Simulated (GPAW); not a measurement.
## HgSe: optical spectrum from first principles

Aim: the dielectric function of HgSe, and the optical constants that follow from it.

Method: DFT, PBE, plane-wave PAW (GPAW data sets), scalar-relativistic, RPA, optical limit, in GPAW 26.7.0.

## (1) The starting structure

The structure is cubic, space group F-43m (No. 216). Conventional cell: a = 6.078 Å, b = 6.078 Å, c = 6.078 Å, α = 90.00°, β = 90.00°, γ = 90.00°. Hg has 4 Se at 2.63 Å nearest. Se has 4 Hg at 2.63 Å nearest. Farther neighbours and most contacts between anions are not listed.

## (2) Ground state

The self-consistent density comes first; it also tells whether there is a gap, which decides the occupations and the need for a Drude term.

This step: DFT, PBE, plane-wave PAW (GPAW data sets), scalar-relativistic, ground state (GPAW 26.7.0).

The input, gs.py:

```python
from ase import Atoms
from ase.dft.bandgap import bandgap
from gpaw import GPAW, PW, FermiDirac

atoms = Atoms(['Hg', 'Se'],
              cell=[[0.000000000000, 3.039000000000, 3.039000000000],
                    [3.039000000000, 0.000000000000, 3.039000000000],
                    [3.039000000000, 3.039000000000, 0.000000000000]],
              scaled_positions=[[0.000000000000, 0.000000000000, 0.000000000000],
                                [0.750000000000, 0.750000000000, 0.750000000000]],
              pbc=[True, True, True])
atoms.calc = GPAW(mode=PW(500), xc='PBE', kpts={'size': (6, 6, 6), 'gamma': True},
                  occupations=FermiDirac(0.05), maxiter=150, txt='gs.txt')
print('energy (eV)', atoms.get_potential_energy())
print('Fermi level (eV)', atoms.calc.get_fermi_level())
print('valence electrons', atoms.calc.get_number_of_electrons())
print('gap (eV)', bandgap(atoms.calc, output=None)[0])
print('direct gap (eV)', bandgap(atoms.calc, direct=True, output=None)[0])
atoms.calc.write('gs.gpw')
```

Command:

```console
> OMP_NUM_THREADS=1 python gs.py
```

Numbers of over 12 decimals in the logs are rounded to 6 here.

Output:

```text
__  _  _
 | _ |_)|_||  |
 |__||  | ||/\| - 26.7.0

Versions:
  Python: 3.12.14
  ASE:    3.29.0
  Numpy:  2.5.5
  Scipy:  1.18.1
  Libxc:  7.0.0

Input parameters:
  mode=PW(ecut=500.0),
  kpts=MonkhorstPack(size=(6, 6, 6), gamma=True),
  maxiter=150,
  occupations=Occupations(name='fermi-dirac', width=0.05, fixmagmom=False),
  xc=XC(name='PBE')

Diagonalizing LCAO Hamiltonian
Converting LCAO to pw mode

                     Se

       Hg

Atoms  # Å, Bohr magnetons
|   | symbol |        x |        y |        z |    initial magnetic moments |
| 0 |     Hg | 0.000000 | 0.000000 | 0.000000 | ( 0.0000,  0.0000,  0.0000) |
| 1 |     Se | 4.558500 | 4.558500 | 4.558500 | ( 0.0000,  0.0000,  0.0000) |

Unit cell  # Å
| periodic |        x |        y |        z |  lengths |    angles |
|      yes | 0.000000 | 3.039000 | 3.039000 | 4.297795 | 60.000000 |
|      yes | 3.039000 | 0.000000 | 3.039000 | 4.297795 | 60.000000 |
|      yes | 3.039000 | 3.039000 | 0.000000 | 4.297795 | 60.000000 |

Number of symmetries: 24
Symmetry operations  # r_c * U_cc + t_c -> r_c
|    | kind |            matrix            |
|  0 |  E   |  1, 0, 0,  0, 1, 0,  0, 0, 1 |
|  1 |  σ   |  1, 0, 0,  0, 0, 1,  0, 1, 0 |
|  2 |  σ   |  1, 0,-1,  0, 1,-1,  0, 0,-1 |
|  3 |  C3  |  1, 0,-1,  0, 0,-1,  0, 1,-1 |
|  4 |  C3  |  1,-1, 0,  0,-1, 1,  0,-1, 0 |
|  5 |  σ   |  1,-1, 0,  0,-1, 0,  0,-1, 1 |
|  6 |  σ   |  0, 1, 0,  1, 0, 0,  0, 0, 1 |
|  7 |  C3  |  0, 1, 0,  0, 0, 1,  1, 0, 0 |
|  8 |  C2  |  0, 1,-1,  1, 0,-1,  0, 0,-1 |
|  9 |  S4  |  0, 1,-1,  0, 0,-1,  1, 0,-1 |
| 10 |  C3  |  0, 0, 1,  1, 0, 0,  0, 1, 0 |
| 11 |  σ   |  0, 0, 1,  0, 1, 0,  1, 0, 0 |
| 12 |  S4  |  0, 0,-1,  1, 0,-1,  0, 1,-1 |
| 13 |  C3  |  0, 0,-1,  0, 1,-1,  1, 0,-1 |
| 14 |  S4  |  0,-1, 1,  1,-1, 0,  0,-1, 0 |
| 15 |  C2  |  0,-1, 1,  0,-1, 0,  1,-1, 0 |
| 16 |  C3  |  0,-1, 0,  1,-1, 0,  0,-1, 1 |
| 17 |  S4  |  0,-1, 0,  0,-1, 1,  1,-1, 0 |
| 18 |  S4  | -1, 1, 0, -1, 0, 1, -1, 0, 0 |
| 19 |  C3  | -1, 1, 0, -1, 0, 0, -1, 0, 1 |
| 20 |  C3  | -1, 0, 1, -1, 1, 0, -1, 0, 0 |
| 21 |  S4  | -1, 0, 1, -1, 0, 0, -1, 1, 0 |
| 22 |  σ   | -1, 0, 0, -1, 1, 0, -1, 0, 1 |
| 23 |  C2  | -1, 0, 0, -1, 0, 1, -1, 1, 0 |

BZ-sampling:
  Number of BZ points: 216
  Number of IBZ points: 16

  Monkhorst-Pack size: [6, 6, 6]
  Monkhorst-Pack shift: [0.083333, 0.083333, 0.083333]

K-points  # in reciprocal-cell coordinates
|     |                                coordinates |     weight |
|   0 | (  0.00000000,   0.00000000,   0.00000000) | 0.00462963 |
|   1 | (  0.16666667,   0.16666667,   0.00000000) | 0.02777778 |
|   2 | (  0.16666667,   0.16666667,   0.16666667) | 0.03703704 |
|   3 | (  0.33333333,   0.16666667,   0.16666667) | 0.05555556 |
|   4 | (  0.33333333,   0.33333333,  -0.33333333) | 0.05555556 |
|   5 | (  0.33333333,   0.33333333,   0.00000000) | 0.02777778 |
|   6 | (  0.33333333,   0.33333333,   0.16666667) | 0.11111111 |
|   7 | (  0.33333333,   0.33333333,   0.33333333) | 0.03703704 |
|   8 | (  0.50000000,   0.33333333,  -0.33333333) | 0.11111111 |
|   9 | (  0.50000000,   0.33333333,  -0.16666667) | 0.05555556 |
| ... |                                            |            |
|  15 | (  0.50000000,   0.50000000,   0.50000000) | 0.01851852 |

Plane wave coefficients: 1458
Cutoff: 500.0 eV

Spin-components: 1 (collinear spins)
Bands:           16
Projectors:      11
Spin-degeneracy: 2
Datatype:        complex128

Parallelization:
  kpt:    1
  domain: 1
  band:   1

Density:
  Valence electrons: 24.0
  Components: 1
  Grid points: [24 24 24]
  Charge: 0.0  # |e|

Potential:
  Grid points: [24 24 24]

species:
  Hg:
    name:    Mercury
    id:
    Z:       80.0
    valence: 18
    core:    62
    charge:  0.0  # [|e|]
    compensation charges:
      type: gauss
      rc: 0.41  # [Å]
      lmax: 2
    cutoffs:
      filter: 2.17  # [Å]
      core: 2.06  # [Å]
    projectors
    | kind |    occ | energy [eV] | rcut [Å] |
    |   6s |  2.000 |      -6.783 |    1.307 |
    |   5p |  6.000 |     -66.572 |    1.291 |
    |   6p |  0.000 |      -1.056 |    1.291 |
    |   5d | 10.000 |      -9.891 |    1.302 |
    |    s |        |      20.429 |    1.307 |
    |    d |        |      17.320 |    1.302 |

    Using partial waves for Hg as LCAO basis

  Se:
    name:    Selenium
    id:
    Z:       34.0
    valence: 6
    core:    28
    charge:  0.0  # [|e|]
    compensation charges:
      type: gauss
      rc: 0.27  # [Å]
      lmax: 2
    cutoffs:
      filter: 1.77  # [Å]
      core: 2.67  # [Å]
    projectors
    | kind |    occ | energy [eV] | rcut [Å] |
    |   4s |  2.000 |     -17.277 |    0.847 |
    |   4p |  4.000 |      -6.512 |    1.005 |
    |    s |        |       9.935 |    0.847 |
    |    p |        |      20.699 |    1.005 |
    |    d |        |       0.000 |    0.847 |

    Using partial waves for Se as LCAO basis

Reference energy: -599259.310858  # eV

eigensolver:
  PPCG
  Converge bands: occupied
  niter=2

density mixing:
  MSR1-Mixer
  Pratt-step length: 0.05
  Maximum mixing coefficient: 0.75
  Old densities: 10
  SVD Regularization: 0.005
  Good broyden scale: 1.0
  Trust region scale: 1.0
  Backstep threshold: 4.0
  History deletion threshold: 6.0
  Fourier metric: weight=20.0, sigma=0.015

occupation numbers:
  Fermi-Dirac:
    width: 0.0500  # eV

poisson solver:
  ecut: 4000.0  # eV

xc functional:
  name: PBE with 2 nearest neighbor stencil

convergence criteria:
- Maximum [total energy] change in last 3 cyles: 0.0005 eV / valence electron
- Maximum integral of absolute [dens]ity change: 0.0001 electrons / valence electron
- Maximum integral of absolute [eigenst]ate change: 4e-08 eV^2 / valence electron
maximum number of iterations: 150

SCF iterations
|iter     |      energy | eigst |  dens |
|iter:   1||   -4.998184 | -0.16 |       |
|iter:   2||   -4.939218 | -2.12 | -1.36 |
|iter:   3||   -4.784461 | -1.64 | -1.41 |
|iter:   4||   -4.798282 | -2.56 | -1.89 |
|iter:   5||   -4.803511 | -3.12 | -2.27 |
|iter:   6||   -4.803865c| -4.44 | -3.17 |
|iter:   7||   -4.803930c| -4.92 | -3.68 |
|iter:   8||   -4.803931c| -6.28 | -4.18c|
|iter:   9||   -4.803931c| -7.22 | -4.89c|
|iter:  10||   -4.803931c| -7.51c| -5.33c|

Converged in 10 steps
SCF loop duration: 6.466 s (0.647 s/step)
Energy contributions relative to reference atoms: (reference = -599259.310858)

Energy contributions:
  Kinetic:          34.634301
  Coulomb:         -28.892015
  Zero:             -2.214602
  External:          0.000000
  Xc:               -8.331118
  Entropy:          -0.000993
  Spinorbit:         0.000000
  ----------------------------
  Free energy:      -4.804428
  Extrapolated:     -4.803931

dipole moment: (-17.489694, -17.489694, -17.489694)  # |e|*Ang

Fermi level: 4.510
Eigenvalues  # (at kpt = [0.000, 0.000, 0.000])
| band index |      eig [eV] | occ [0-2] |
|          0 |       -58.588 |     2.000 |
|        ... |               |           |
|          5 |        -2.811 |     2.000 |
|          6 |        -2.811 |     2.000 |
|          7 |        -2.093 |     2.000 |
|          8 |        -2.093 |     2.000 |
|          9 |         3.654 |     2.000 |
|         10 |         4.472 |     1.358 |
|         11 |         4.472 |     1.358 |
|         12 |         4.472 |     1.358 |
|         13 |         9.982 |     0.000 |
|         14 |         9.982 |     0.000 |
|         15 |         9.982 |     0.000 |

No gap
No difference between direct/indirect transitions

--- standard output ---
energy (eV) -4.803931
Fermi level (eV) 4.509817
valence electrons 24.0
gap (eV) 0.0
direct gap (eV) 0.0
```

Elapsed: 7.7 s, on 1 thread of Arm Neoverse V2, shared host; peak memory 0.14 GiB.

Read-outs, printed or worked out from the files:

| Property | Result |
| --- | --- |
| energy | -4.804 eV |
| Fermi energy | 4.510 eV |
| electrons | 24 |

There are states at the Fermi level within the smearing, so the occupations stay smeared and the carriers get a Drude term.

## (3) Bands for the response

The response needs many more empty bands than the density does.

This step: DFT, PBE, plane-wave PAW (GPAW data sets), scalar-relativistic, bands at fixed density (GPAW 26.7.0).

The input, nscf.py:

```python
from ase.dft.bandgap import bandgap
from gpaw import GPAW, FermiDirac

calc = GPAW('gs.gpw').fixed_density(kpts={'size': (10, 10, 10), 'gamma': True}, nbands=47, convergence={'bands': 41},
                                    occupations=FermiDirac(0.05), txt='nscf.txt')
print('gap (eV)', bandgap(calc, output=None)[0])
print('direct gap (eV)', bandgap(calc, direct=True, output=None)[0])
print('top band over the Fermi level (eV)', min(calc.get_eigenvalues(kpt=k)[40] for k in range(len(calc.get_ibz_k_points()))) - calc.get_fermi_level())
calc.write('full.gpw', mode='all')
```

Command:

```console
> OMP_NUM_THREADS=1 python nscf.py
```

Output:

```text
Diagonalizing LCAO Hamiltonian
Converting LCAO to pw mode
convergence criteria:
- Maximum integral of absolute [eigenst]ate change: 4e-08 eV^2 / valence electron
maximum number of iterations: 150

SCF iterations
|iter     |      energy | eigst |  dens |
|iter:   1||             | +3.55 |       |
|iter:   2||             | +2.14 |       |
|iter:   3||             | +1.14 |       |
|iter:   4||             | -0.01 |       |
|iter:   5||             | -1.02 |       |
|iter:   6||             | -1.94 |       |
|iter:   7||             | -2.84 |       |
|iter:   8||             | -3.72 |       |
|iter:   9||             | -4.58 |       |
|iter:  10||             | -5.40 |       |
|iter:  11||             | -6.29 |       |
|iter:  12||             | -7.00 |       |
|iter:  13||             | -7.67c|       |
SCF steps: 13
  __  _  _
 | _ |_)|_||  |
 |__||  | ||/\| - 26.7.0

Versions:
  Python: 3.12.14
  ASE:    3.29.0
  Numpy:  2.5.5
  Scipy:  1.18.1
  Libxc:  7.0.0

Input parameters:
  mode=PW(ecut=500.0),
  convergence={'bands': 41},
  gpts=array([24, 24, 24]),
  kpts=MonkhorstPack(size=(10, 10, 10), gamma=True),
  maxiter=150,
  nbands=47,
  occupations=Occupations(name='fermi-dirac', width=0.05, fixmagmom=False),
  parallel={},
  xc=XC(name='PBE')

--- standard output ---
gap (eV) 0.0
direct gap (eV) 0.0
top band over the Fermi level (eV) 31.921401
```

Elapsed: 66 s, on 1 thread; peak memory 0.21 GiB.

## (4) Dielectric function, RPA

Transitions between filled and empty bands, summed over the zone, give the optical response, so mesh, band count and broadening shape it.

The induced potential is part of this response.

This step: DFT, PBE, plane-wave PAW (GPAW data sets), scalar-relativistic, RPA, optical limit (GPAW 26.7.0).

The input, df.py:

```python
from gpaw.response.df import DielectricFunction

df = DielectricFunction('full.gpw', frequencies={'type': 'nonlinear', 'domega0': 0.03, 'omega2': 8},
                        ecut=60,
                        eta=0.15,
                        nbands=41,
                        rate=0.1,
                        txt='df.txt')
for direction in ['x']:
    df.get_dielectric_function(xc='RPA', direction=direction, filename=f'df_{direction}.csv')
```

Command:

```console
> OMP_NUM_THREADS=1 python df.py
```

Output:

```text
Using integrator: PointIntegrator
NonLinearFrequencyDescriptor(from 0.000 to 97.120 eV, 538 points)
Nonperiodic BCs:  [False False False]
Using integrator: PointIntegrator
NonLinearFrequencyDescriptor(from 0.000 to 97.120 eV, 538 points)
Nonperiodic BCs:  [False False False]
Using integrator: PointIntegrator

Calculating chi0 body with:
    Ground state adapter containing:
    Number of spins: 1
    Number of kpoints: 1000
    Number of irreducible kpoints: 47
    Number of completely occupied states: 10
    Number of partially occupied states: 13

    Linear response parametrization:
    q_c: [0.0, 0.0, 0.0]
    Number of frequency points: 538
    Planewave cutoff: 60.0
    Number of bands: 41
    Number of planewaves: 59
    Broadening (eta): 0.15

Integrating chi0 body.

Symmetries of q_c:
    Direct symmetries (Uq -> q): 24
    Indirect symmetries (TUq -> q): 24
In total 48 allowed symmetries.

47 groups of equivalent kpoints. 95.3% reduction.

Integral kind: spectral function

Calculating chi0 optical extensions with:
    Ground state adapter containing:
    Number of spins: 1
    Number of kpoints: 1000
    Number of irreducible kpoints: 47
    Number of completely occupied states: 10
    Number of partially occupied states: 13

    Linear response parametrization:
    Number of frequency points: 538
    Planewave cutoff: 60.0
    Number of bands: 41
    Number of planewaves: 59
    Broadening (eta): 0.15
Integrating chi0 head and wings.

Symmetries of q_c:
    Direct symmetries (Uq -> q): 24
    Indirect symmetries (TUq -> q): 24
In total 48 allowed symmetries.

47 groups of equivalent kpoints. 95.3% reduction.

Integral kind: spectral function wings

Calculating drude chi0 with:
    Number of frequency points:538
    Plasma frequency decay rate: 0.1 eV

    Ground state adapter containing:
    Number of spins: 1
    Number of kpoints: 1000
    Number of irreducible kpoints: 47
    Number of completely occupied states: 10
    Number of partially occupied states: 13

Symmetries of q_c:
    Direct symmetries (Uq -> q): 24
    Indirect symmetries (TUq -> q): 24
In total 48 allowed symmetries.

47 groups of equivalent kpoints. 95.3% reduction.

Integral kind: intraband
Plasma frequency:
[[0.33+0.j 0.  +0.j 0.  -0.j]
 [0.  +0.j 0.33+0.j 0.  -0.j]
 [0.  -0.j 0.  -0.j 0.33+0.j]]
```

Run time: 13 s. Hardware: 1 thread; peak memory 0.31 GiB.

The Im ε, E ∥ x has structure finer than the step of the table below, so its rows give means over 1 eV, whole bins alone (the curve runs from 0.305 to 21.9 eV). Peaks (eV: height): 0.6: 9.53, 1.2: 6.39, 1.9: 10.1, 2.8: 8.41, 5.2: 7.74, 6.9: 5.82.

Sum at mesh points, not converged in k. Table of Im ε, E ∥ x by photon energy; means over each step:

photon energy (eV), Im ε, E ∥ x and a bar:
```
        1        6.1 ##########################
        2        6.9 ##############################
        3        6.6 #############################
        4        4.7 ####################
        5        6.5 ############################
        6        4.8 ####################
        7        5.0 #####################
        8        3.7 ###############
        9        2.2 ########
       10        1.9 #######
       11        1.4 #####
       12        1.1 ###
       13        1.1 ###
       14        0.8 ##
       15        0.6 #
       16        0.6 #
       17        0.5 
       18        0.5 
       19        0.6 #
       20        0.5 
       21        0.4
```

(Continued in part 2 of 2.)

[Machine, clock and banner lines and Python warnings are left out of the logs.]

[Logs are printed without paths, hosts, clocks, repeated set-up lines and the standing remarks that a program may print on its own settings, such as how far it seeks lower states.]

[Hosts, paths, dates, database ids (printed as entryN), source tags and the programs' standing remarks are cut or masked in the printed files.]
